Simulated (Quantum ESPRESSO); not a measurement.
## O K-edge XANES of NaHO (R3m)

What does one-electron theory with a core hole give for the O K edge of NaHO (R3m)?

Program: Quantum ESPRESSO 7.5. Level of theory: X-ray absorption near-edge structure, plane-wave PAW LDA, one-electron final states by a Lanczos continued fraction. Results are calculated unless marked as measured.

This is a report of a sequence of runs, with most program output left out.

### 1. The starting structure

Symmetry: R3m, No. 160, trigonal system. The conventional cell has a = 3.811 Å, b = 3.811 Å, c = 7.622 Å, α = 90.00°, β = 90.00°, γ = 120.00°. Nearest to Na lie 3 H at 2.26 Å and 6 O at 2.44 to 2.65 Å. Nearest to O lie 1 H at 0.97 Å and 6 Na at 2.44 to 2.65 Å. Nearest to H lie 1 O at 0.97 Å and 3 Na at 2.26 Å. Farther neighbours and most contacts between anions are not listed.

### 2. Ground state of the crystal

The ground state comes first: it tells whether the system has a gap, which decides how the excited electron is treated.

The PAW data sets are made with ld1.x, with reconstruction data.

scf.in

```
&control
   calculation='scf', prefix='x', pseudo_dir='../pp', outdir='tmp', tprnfor=.true.
/
&system
   ibrav=0, nat=3, ntyp=3, nbnd=12
   ecutwfc=62, ecutrho=360
   occupations='smearing', smearing='mv', degauss=0.015
/
&electrons
   conv_thr=3.0e-08, electron_maxstep=120
   mixing_beta=0.5
/
ATOMIC_SPECIES
Na 1.0 Na.lda-spnl-kjpaw.UPF
O3 1.0 O.lda-n-kjpaw.UPF
H 1.0 H.lda-n-kjpaw.UPF
CELL_PARAMETERS angstrom
  1.90565338 1.10022949 2.54051233
  -1.90565338 1.10022949 2.54051233
  0.00000000 -2.20045899 2.54051233
ATOMIC_POSITIONS crystal
Na   0.01403000 0.01403000 0.01403000
O3   0.48586900 0.48586900 0.48586900
H    0.61330600 0.61330600 0.61330600
K_POINTS automatic
9 9 9 0 0 0
```

Started as:

```console
> OMP_NUM_THREADS=1 mpirun --oversubscribe --bind-to none -np 4 pw.x -nk 4 -in scf.in > scf.out
```

The job ended after 6.4 s (4 MPI ranks of Intel Xeon Platinum 8488C (Sapphire Rapids), shared host; peak memory 0.07 GiB; 25 s of CPU time).

Absorbing atoms carry a label of their own (element plus a letter or digit), as the spectrum program needs them as separate species.

The mesh shows a gap of 3.06 eV, so the hole is first treated in a charged cell, without the excited electron.

### 3. Spectrum without a core hole, O atom 2

Without a hole the spectrum is the empty density of states of the right symmetry on the absorber, weighted by matrix elements. It needs only the small cell and serves as the baseline.

The absorber has 1 H at 0.97 Å, 3 Na at 2.44 Å and 3 Na at 2.65 Å (7-fold, site symmetry 3m).

xspectra.in

```
&input_xspectra
   calculation='xanes_dipole', edge='K'
   prefix='x', outdir='tmp', xiabs=2, xe0=2.7078
   xonly_plot=.false., x_save_file='xanes.sav'
   xniter=3000, xcheck_conv=20, xerror=0.005
   xcoordcrys=.false., xepsilon(1)=1, xepsilon(2)=0, xepsilon(3)=0
/
&plot
   xnepoint=413, xemin=-10, xemax=45, terminator=.true., cut_occ_states=.true.
   xgamma=0.4
/
&pseudos
   filecore='../O.wfc'
/
&cut_occ
   cut_desmooth=0.1, cut_stepl=0.05, cut_stepu=0.05, cut_ierror=1e-5
/
7 7 7 0 0 0
```

Started as:

```console
> OMP_NUM_THREADS=1 mpirun --oversubscribe --bind-to none -np 4 xspectra.x -nk 4 -in xspectra.in > xspectra.out
```

Wall time 29 s (4 MPI ranks); peak memory 0.08 GiB.

The O K spectrum, O atom 2, no core hole (energy from the lowest empty level; intensity scaled to a mean of 1 over the first 20 eV; the points at xe0, where the cut of filled states can leave a spike, are interpolated; polarised curves are means over the symmetry-equivalent atoms):

```tsv
E (eV)	isotropic	ε ⊥ c	ε ∥ c
-2.0	0.03	0.03	0.04
-1.5	0.04	0.04	0.05
-1.0	0.05	0.04	0.06
-0.5	0.06	0.06	0.08
0.0	0.09	0.08	0.11
0.5	0.14	0.13	0.17
1.0	0.21	0.20	0.25
1.5	0.32	0.30	0.36
2.0	0.50	0.46	0.59
2.5	0.62	0.55	0.78
3.0	0.90	0.77	1.15
3.5	1.12	0.87	1.62
4.0	1.37	1.08	1.94
4.5	1.59	1.22	2.35
5.0	1.38	1.11	1.93
5.5	1.19	1.11	1.35
6.0	2.02	1.98	2.10
6.5	2.03	1.65	2.78
7.0	1.64	1.36	2.20
7.5	1.18	0.97	1.62
8.0	0.95	0.78	1.28
8.5	0.83	0.69	1.12
9.0	0.71	0.66	0.81
9.5	0.86	0.88	0.82
10.0	1.24	1.41	0.90
10.5	1.45	1.72	0.93
11.0	0.92	0.93	0.91
11.5	0.70	0.53	1.05
12.0	0.80	0.54	1.31
12.5	1.01	0.72	1.61
13.0	0.89	0.69	1.28
13.5	0.69	0.62	0.84
14.0	0.70	0.69	0.72
14.5	0.73	0.72	0.77
15.0	0.71	0.67	0.78
15.5	0.77	0.65	1.00
16.0	0.86	0.72	1.13
16.5	1.01	0.92	1.19
17.0	1.17	1.13	1.24
17.5	1.22	1.25	1.16
18.0	1.41	1.62	1.00
18.5	1.47	1.62	1.18
19.0	1.25	1.25	1.26
19.5	1.01	1.00	1.02
20.0	0.72	0.66	0.83
20.5	0.56	0.53	0.62
21.0	0.54	0.55	0.53
21.5	0.61	0.58	0.67
22.0	0.66	0.55	0.89
22.5	0.59	0.44	0.88
23.0	0.57	0.43	0.85
23.5	0.60	0.48	0.84
24.0	0.59	0.43	0.90
24.5	0.67	0.47	1.07
25.0	0.71	0.53	1.05
25.5	0.57	0.44	0.83
26.0	0.57	0.45	0.81
26.5	0.68	0.57	0.91
27.0	0.53	0.45	0.69
27.5	0.42	0.37	0.53
28.0	0.42	0.40	0.46
28.5	0.47	0.42	0.57
29.0	0.71	0.64	0.86
29.5	0.64	0.59	0.75
30.0	0.54	0.52	0.58
30.5	0.45	0.45	0.46
31.0	0.44	0.43	0.45
31.5	0.55	0.57	0.52
32.0	0.58	0.63	0.49
```

Main maxima below 24 eV (height): 4.6 eV (1.64), 6.2 eV (2.12), 10.4 eV (1.48), 12.6 eV (1.06), 14.4 eV (0.75) and 18.5 eV (1.47). A K edge sees empty p states on the absorber.

### 4. Another broadening

The final state's lifetime shortens with energy, so measured features broaden above the edge; the saved Lanczos coefficients are redrawn with a width that grows.

xspectra_plot.in

```
&input_xspectra
   calculation='xanes_dipole', edge='K'
   prefix='x', outdir='tmp', xiabs=2, xe0=2.7078
   xonly_plot=.true., x_save_file='xanes.sav'
   xniter=3000, xcheck_conv=20, xerror=0.005
   xcoordcrys=.false., xepsilon(1)=1, xepsilon(2)=0, xepsilon(3)=0
/
&plot
   xnepoint=413, xemin=-10, xemax=45, terminator=.true., cut_occ_states=.true.
   gamma_mode='variable', gamma_energy(1)=4, gamma_energy(2)=25, gamma_value(1)=0.3, gamma_value(2)=2.5
/
&pseudos
   filecore='../O.wfc'
/
&cut_occ
   cut_desmooth=0.1, cut_stepl=0.05, cut_stepu=0.05, cut_ierror=1e-5
/
7 7 7 0 0 0
```

Started as:

```console
> OMP_NUM_THREADS=1 xspectra.x -in xspectra_plot.in > xspectra_plot.out
```

It took 7.8 s on 1 MPI rank; peak memory 0.05 GiB.

With a Lorentzian half width 0.3 eV up to 4 eV, rising linearly to 2.5 eV at 25 eV (counted from xe0, 1.5 eV below the zero used here), the maxima are 4.6 eV (1.61), 6.2 eV (1.87), 10.2 eV (1.11) and 17.8 eV (1.05).

### 5. Reference energy of the supercell

The photon energy needs a difference of total energies, so the cell and mesh of the coming hole run are first run without a hole.

scf.in

```
&control
   calculation='scf', prefix='x', pseudo_dir='../pp', outdir='tmp', tprnfor=.true.
/
&system
   ibrav=0, nat=18, ntyp=3, nbnd=52
   ecutwfc=62, ecutrho=360
   occupations='fixed'
/
&electrons
   conv_thr=1.8e-07, electron_maxstep=120
   mixing_beta=0.5
/
ATOMIC_SPECIES
Na 1.0 Na.lda-spnl-kjpaw.UPF
O 1.0 O.lda-n-kjpaw.UPF
H 1.0 H.lda-n-kjpaw.UPF
CELL_PARAMETERS angstrom
  -1.90565338 1.10022949 -5.08102467
  0.00000000 6.60137697 0.00000000
  5.71696015 3.30068848 0.00000000
ATOMIC_POSITIONS crystal
Na   0.97895500 0.00701500 0.99298500
Na   0.47895500 0.17368167 0.15965167
Na   0.97895500 0.34034833 0.32631833
Na   0.47895500 0.50701500 0.49298500
Na   0.97895500 0.67368167 0.65965167
Na   0.47895500 0.84034833 0.82631833
O    0.27119650 0.24293450 0.75706550
O    0.77119650 0.40960117 0.92373217
O    0.27119650 0.57626783 0.09039883
O    0.77119650 0.74293450 0.25706550
O    0.27119650 0.90960117 0.42373217
O    0.77119650 0.07626783 0.59039883
H    0.08004100 0.30665300 0.69334700
H    0.58004100 0.47331967 0.86001367
H    0.08004100 0.63998633 0.02668033
H    0.58004100 0.80665300 0.19334700
H    0.08004100 0.97331967 0.36001367
H    0.58004100 0.13998633 0.52668033
K_POINTS automatic
4 4 4 0 0 0
```

Started as:

```console
> OMP_NUM_THREADS=1 mpirun --oversubscribe --bind-to none -np 4 pw.x -nk 4 -in scf.in > scf.out
```

The job ended after 1.7 min (4 MPI ranks; peak memory 0.25 GiB; 6.8 min of CPU time).

Reference energy: -38719.889 eV with the cores included.

### 6. The atom with a core hole

The final state has one core electron fewer, so a PAW data set is made for an atom with that hole.

O.lda-n-kjpaw-1sch.ld1.in

```
&input
   title='O', zed=8., rel=1, iswitch=3, dft='PZ',
   config='1s1 2s2 2p5'
/
&inputp
   file_pseudopw='O.lda-n-kjpaw-1sch.UPF', author='',
   lpaw=.true.,
   pseudotype=3,
   lloc=-1,
   rcloc=1.1,
   which_augfun='PSQ',
   rmatch_augfun_nc=.true.,
   nlcc=.true.,
   new_core_ps=.true.,
   rcore=0.7,
   tm=.true.,
   zval=7,
   lgipaw_reconstruction=.true., use_paw_as_gipaw=.true.
/
4
2S  1  0  2.00  0.00  1.00  1.30  0.0
2S  1  0  0.00  1.00  1.00  1.30  0.0
2P  2  1  5.00  0.00  0.90  1.35  0.0
2P  2  1  0.00  0.05  0.90  1.35  0.0
```

Started as:

```console
> ld1.x < O.lda-n-kjpaw-1sch.ld1.in > O.lda-n-kjpaw-1sch.ld1.out
```

Elapsed: 0.76 s, on 1 MPI rank; peak memory 0.12 GiB.

Removing the core electron and adding it to the valence shell costs the free atom 530.6 eV.

### 7. Supercell with FCH, O atom 2

The holes are 5.5 Å apart. The excited electron is left out and a uniform background balances the charge.

Changes to scf.in since step 5:

```diff
@@ -4,5 +4,6 @@
 &system
-   ibrav=0, nat=18, ntyp=3, nbnd=52
+   ibrav=0, nat=18, ntyp=4, nbnd=52
    ecutwfc=62, ecutrho=360
    occupations='fixed'
+   tot_charge=1
 /
@@ -14,2 +15,3 @@
 Na 1.0 Na.lda-spnl-kjpaw.UPF
+O0 1.0 O.lda-n-kjpaw-1sch.UPF
 O 1.0 O.lda-n-kjpaw.UPF
@@ -27,3 +29,3 @@
 Na   0.47895500 0.84034833 0.82631833
-O    0.27119650 0.24293450 0.75706550
+O0   0.27119650 0.24293450 0.75706550
 O    0.77119650 0.40960117 0.92373217
```

Started as:

```console
> OMP_NUM_THREADS=1 mpirun --oversubscribe --bind-to none -np 4 pw.x -nk 4 -in scf.in > scf.out
```

It took 60 s on 4 MPI ranks; peak memory 0.25 GiB.

Energy with the hole: -38189.241 eV, cores included.

### 8. Spectrum with FCH, O atom 2

The Lanczos recursion gives the spectrum without computing empty bands; each polarisation needs a run of its own on the full k mesh. xe0 is set between filled and empty states, and states below it are cut. The file of filecore holds the core orbital, taken from the hole-free data set.

Changes to xspectra.in since step 3:

```diff
@@ -2,3 +2,3 @@
    calculation='xanes_dipole', edge='K'
-   prefix='x', outdir='tmp', xiabs=2, xe0=2.7078
+   prefix='x', outdir='tmp', xiabs=2, xe0=2.7025
    xonly_plot=.false., x_save_file='xanes.sav'
@@ -17,2 +17,2 @@
 /
-7 7 7 0 0 0
+5 4 4 0 0 0
```

xspectra_1.in, as its differences from xspectra.in of step 8:

```diff
@@ -5,3 +5,3 @@
    xniter=3000, xcheck_conv=20, xerror=0.005
-   xcoordcrys=.false., xepsilon(1)=1, xepsilon(2)=0, xepsilon(3)=0
+   xcoordcrys=.false., xepsilon(1)=0, xepsilon(2)=1, xepsilon(3)=0
 /
```

xspectra_2.in, as its differences from xspectra_1.in of step 8:

```diff
@@ -5,3 +5,3 @@
    xniter=3000, xcheck_conv=20, xerror=0.005
-   xcoordcrys=.false., xepsilon(1)=0, xepsilon(2)=1, xepsilon(3)=0
+   xcoordcrys=.false., xepsilon(1)=0, xepsilon(2)=0, xepsilon(3)=1
 /
```

Started as:

```console
> OMP_NUM_THREADS=1 mpirun --oversubscribe --bind-to none -np 4 xspectra.x -nk 4 -in xspectra.in > xspectra.out
```

Run time: 11 min. Hardware: 4 MPI ranks; peak memory 0.16 GiB; 43 min of CPU time.

The O K spectrum, O atom 2, full core hole (charged cell) (energy from the lowest empty level; intensity scaled to a mean of 1 over the first 20 eV; the points at xe0, where the cut of filled states can leave a spike, are interpolated; polarised curves are means over the symmetry-equivalent atoms):

```tsv
E (eV)	isotropic	ε ⊥ c	ε ∥ c
-2.0	0.06	0.03	0.11
-1.0	0.09	0.04	0.20
0.0	0.22	0.06	0.54
1.0	0.86	0.13	2.33
2.0	1.05	0.30	2.54
3.0	1.64	0.83	3.27
4.0	1.92	1.50	2.76
5.0	1.20	1.25	1.08
6.0	1.73	1.74	1.72
7.0	1.01	0.91	1.21
8.0	0.61	0.53	0.76
9.0	0.68	0.65	0.75
10.0	1.09	1.19	0.88
11.0	0.85	0.67	1.21
12.0	0.67	0.44	1.12
13.0	0.79	0.69	0.99
14.0	0.69	0.74	0.57
15.0	0.72	0.66	0.84
16.0	0.92	0.82	1.13
17.0	1.07	1.15	0.92
18.0	1.18	1.32	0.91
19.0	0.92	0.92	0.92
20.0	0.52	0.45	0.66
21.0	0.47	0.41	0.57
22.0	0.55	0.43	0.80
23.0	0.53	0.38	0.84
24.0	0.52	0.42	0.72
25.0	0.56	0.43	0.82
26.0	0.58	0.55	0.62
27.0	0.56	0.54	0.60
28.0	0.42	0.43	0.41
29.0	0.61	0.64	0.57
30.0	0.58	0.60	0.55
31.0	0.41	0.44	0.35
32.0	0.57	0.66	0.41
```

Main maxima below 24 eV (height): 1.6 eV (1.41), 2.9 eV (1.70), 4.0 eV (1.93), 6.1 eV (1.76), 10.3 eV (1.20) and 17.5 eV (1.25). 

The hole costs E(hole) − E(ground) = 530.65 eV, and the lowest empty level of the hole cell lies at 3.94 eV, which puts the zero at 534.59 eV. One term is added: -8.83 eV, since the hole is spin-paired here and a spin-polarised one costs that much less in the free atom (computed apart). The photon energy is then 525.76 eV. The functional and the charged cell's background leave an error in such absolute values: in the free atom LDA prices this hole 4.1 eV below PBE (computed apart), and PBE is itself good to a few eV.

### 9. Another broadening

Changes to xspectra_plot.in since step 4:

```diff
@@ -2,3 +2,3 @@
    calculation='xanes_dipole', edge='K'
-   prefix='x', outdir='tmp', xiabs=2, xe0=2.7078
+   prefix='x', outdir='tmp', xiabs=2, xe0=2.7025
    xonly_plot=.true., x_save_file='xanes.sav'
@@ -17,2 +17,2 @@
 /
-7 7 7 0 0 0
+5 4 4 0 0 0
```

Started as:

```console
> OMP_NUM_THREADS=1 xspectra.x -in xspectra_plot.in > xspectra_plot.out
```

Elapsed: 7.4 s, on 1 MPI rank; peak memory 0.05 GiB.

With a Lorentzian half width 0.3 eV up to 4 eV, rising linearly to 2.5 eV at 25 eV (counted from xe0, 1.2 eV below the zero used here), the maxima are 1.6 eV (1.65), 2.8 eV (1.96), 4.0 eV (1.94), 6.0 eV (1.53), 10.3 eV (0.94) and 17.2 eV (0.92).

### 10. Supercell with XCH, O atom 2

The holes are 5.5 Å apart. The excited electron is kept in the cell, where it fills the lowest empty states and screens the hole.

Changed against the first core-hole run: core hole to XCH.

Changes to scf.in since step 7:

```diff
@@ -4,6 +4,5 @@
 &system
-   ibrav=0, nat=18, ntyp=4, nbnd=52
+   ibrav=0, nat=18, ntyp=4, nbnd=60
    ecutwfc=62, ecutrho=360
-   occupations='fixed'
-   tot_charge=1
+   occupations='smearing', smearing='gaussian', degauss=0.003
 /
```

Started as:

```console
> OMP_NUM_THREADS=1 mpirun --oversubscribe --bind-to none -np 4 pw.x -nk 4 -in scf.in > scf.out
```

Wall time 69 s (4 MPI ranks); peak memory 0.27 GiB.

Energy with the hole: -38184.299 eV, cores included.

### 11. Excitation energy, O atom 2

With the excited electron kept in the cell the system stays neutral, and the energy difference is an excitation energy by itself. In a small cell that electron takes up a good share of the lowest empty band, or all of one, which shifts the value from the true onset.

The total-energy difference is 535.59 eV. With the free-atom term of -8.83 eV for this edge, the photon energy is 526.76 eV.

### 12. The atom with a core hole

The transition-state run needs a data set with half a core electron removed.

O.lda-n-kjpaw-1shch.ld1.in

```
&input
   title='O', zed=8., rel=1, iswitch=3, dft='PZ',
   config='1s1.5 2s2 2p4.5'
/
&inputp
   file_pseudopw='O.lda-n-kjpaw-1shch.UPF', author='',
   lpaw=.true.,
   pseudotype=3,
   lloc=-1,
   rcloc=1.1,
   which_augfun='PSQ',
   rmatch_augfun_nc=.true.,
   nlcc=.true.,
   new_core_ps=.true.,
   rcore=0.7,
   tm=.true.,
   zval=6.5,
   lgipaw_reconstruction=.true., use_paw_as_gipaw=.true.
/
4
2S  1  0  2.00  0.00  1.00  1.30  0.0
2S  1  0  0.00  1.00  1.00  1.30  0.0
2P  2  1  4.50  0.00  0.90  1.35  0.0
2P  2  1  0.00  0.05  0.90  1.35  0.0
```

Started as:

```console
> ld1.x < O.lda-n-kjpaw-1shch.ld1.in > O.lda-n-kjpaw-1shch.ld1.out
```

The job ended after 0.78 s (1 MPI rank; peak memory 0.12 GiB).

### 13. Supercell with HCH, O atom 2

The holes are 5.5 Å apart. Half a hole is Slater's transition state, a compromise that weakens the attraction.

Changed against the first core-hole run: core hole from full to half.

Changes to scf.in since step 10:

```diff
@@ -4,5 +4,6 @@
 &system
-   ibrav=0, nat=18, ntyp=4, nbnd=60
+   ibrav=0, nat=18, ntyp=4, nbnd=52
    ecutwfc=62, ecutrho=360
-   occupations='smearing', smearing='gaussian', degauss=0.003
+   occupations='fixed'
+   tot_charge=0.5
 /
@@ -14,3 +15,3 @@
 Na 1.0 Na.lda-spnl-kjpaw.UPF
-O0 1.0 O.lda-n-kjpaw-1sch.UPF
+O0 1.0 O.lda-n-kjpaw-1shch.UPF
 O 1.0 O.lda-n-kjpaw.UPF
```

Started as:

```console
> OMP_NUM_THREADS=1 mpirun --oversubscribe --bind-to none -np 4 pw.x -nk 4 -in scf.in > scf.out
```

Wall time 69 s (4 MPI ranks); peak memory 0.26 GiB.

Energy with the hole: -38462.646 eV, cores included.

### 14. Spectrum with HCH, O atom 2

Changed against the first core-hole run: core hole from full to half.

Changes to xspectra.in since step 8:

```diff
@@ -2,3 +2,3 @@
    calculation='xanes_dipole', edge='K'
-   prefix='x', outdir='tmp', xiabs=2, xe0=2.7025
+   prefix='x', outdir='tmp', xiabs=2, xe0=2.7178
    xonly_plot=.false., x_save_file='xanes.sav'
```

Started as:

```console
> OMP_NUM_THREADS=1 mpirun --oversubscribe --bind-to none -np 4 xspectra.x -nk 4 -in xspectra.in > xspectra.out
```

Elapsed: 10 min, on 4 MPI ranks; peak memory 0.16 GiB.

(Continued in part 2 of 2.)

[Logs are printed without paths, hosts, clocks, repeated set-up lines and the standing remarks that a program may print on its own settings, such as how far it seeks lower states.]

[Hosts, paths, dates, database ids (printed as entryN), source tags and the programs' standing remarks are cut or masked in the printed files.]

[Lists of maxima count a maximum above −3 eV only where it reaches 4 % of the highest in the window and stands out from its surroundings by 2 % of it (1.5 % where it reaches 55 %); shoulders and weaker maxima are passed over, and of the rest the first, up to two pre-edge ones and the few strongest are named.]
